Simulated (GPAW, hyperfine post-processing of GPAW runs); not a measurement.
# Reading the 31P spectrum of Co2P2O7

Calculated values: DFT, revPBE+U, plane-wave PAW, GPAW setups, collinear spin, scalar-relativistic (GPAW), contact and point-dipole shifts scaled to 340 K with Θ = 0 K (a pure Curie law); spin-only moments, above the ordering temperature.

```xyz
11
Lattice="3.3200 -4.2630 0.0000 3.3200 4.2630 0.0000 -0.9861 0.0000 4.4152" Properties=species:S:1:pos:R:3 pbc="T T T"
Co    2.8269    1.6204    2.2076
Co    2.8269   -1.6204    2.2076
P     5.0959    0.0000    0.4083
P     0.5580    0.0000    4.0070
O     0.0000    0.0000    0.0000
O     0.8006    1.2944    3.1927
O     4.8533    1.2944    1.2225
O     4.8533   -1.2944    1.2225
O     0.8006   -1.2944    3.1927
O     3.3640    0.0000    3.4669
O     2.2899    0.0000    0.9483
```

31P MAS at 7.05 T (121.6 MHz), 30 kHz, 340 K; contact and dipolar shift alone, no orbital or quadrupolar part; lines under 1.5 % of the strongest are left out. NMR lines, with heights relative to the strongest:

```
position (ppm)  intensity
        4838.9        2.4
        5085.6        9.5
        5332.2        100
        5578.9         12
```

Q: Find the isotropic shifts among the lines and assign them to the P sites.

Sidebands are spaced by 247 ppm (the spinning rate over the resonance of 121.6 MHz). An isotropic line need not be the tallest: it is the area-weighted centre of its own family of sidebands, and the one that stays put when the rate is changed. Isotropic shifts: 5332 ppm for atom 3 and the 1 atom equivalent to it (6 Co through links of 119° (2) and 130 to 133° (4)), reduced anisotropy -294 ppm.

Measured cost: 2.6 min on 4 MPI ranks of Arm Neoverse V1, shared host (GPAW, SCF, revPBE+U, spin-polarised, Co2P2O7, 11 atoms, k-mesh 4×4×4, cutoff 500 eV).

[Logs are printed without paths, hosts, clocks, repeated set-up lines and the standing remarks that a program may print on its own settings, such as how far it seeks lower states.]

[Hosts, paths, dates, database ids (printed as entryN), source tags and the programs' standing remarks are cut or masked in the printed files.]
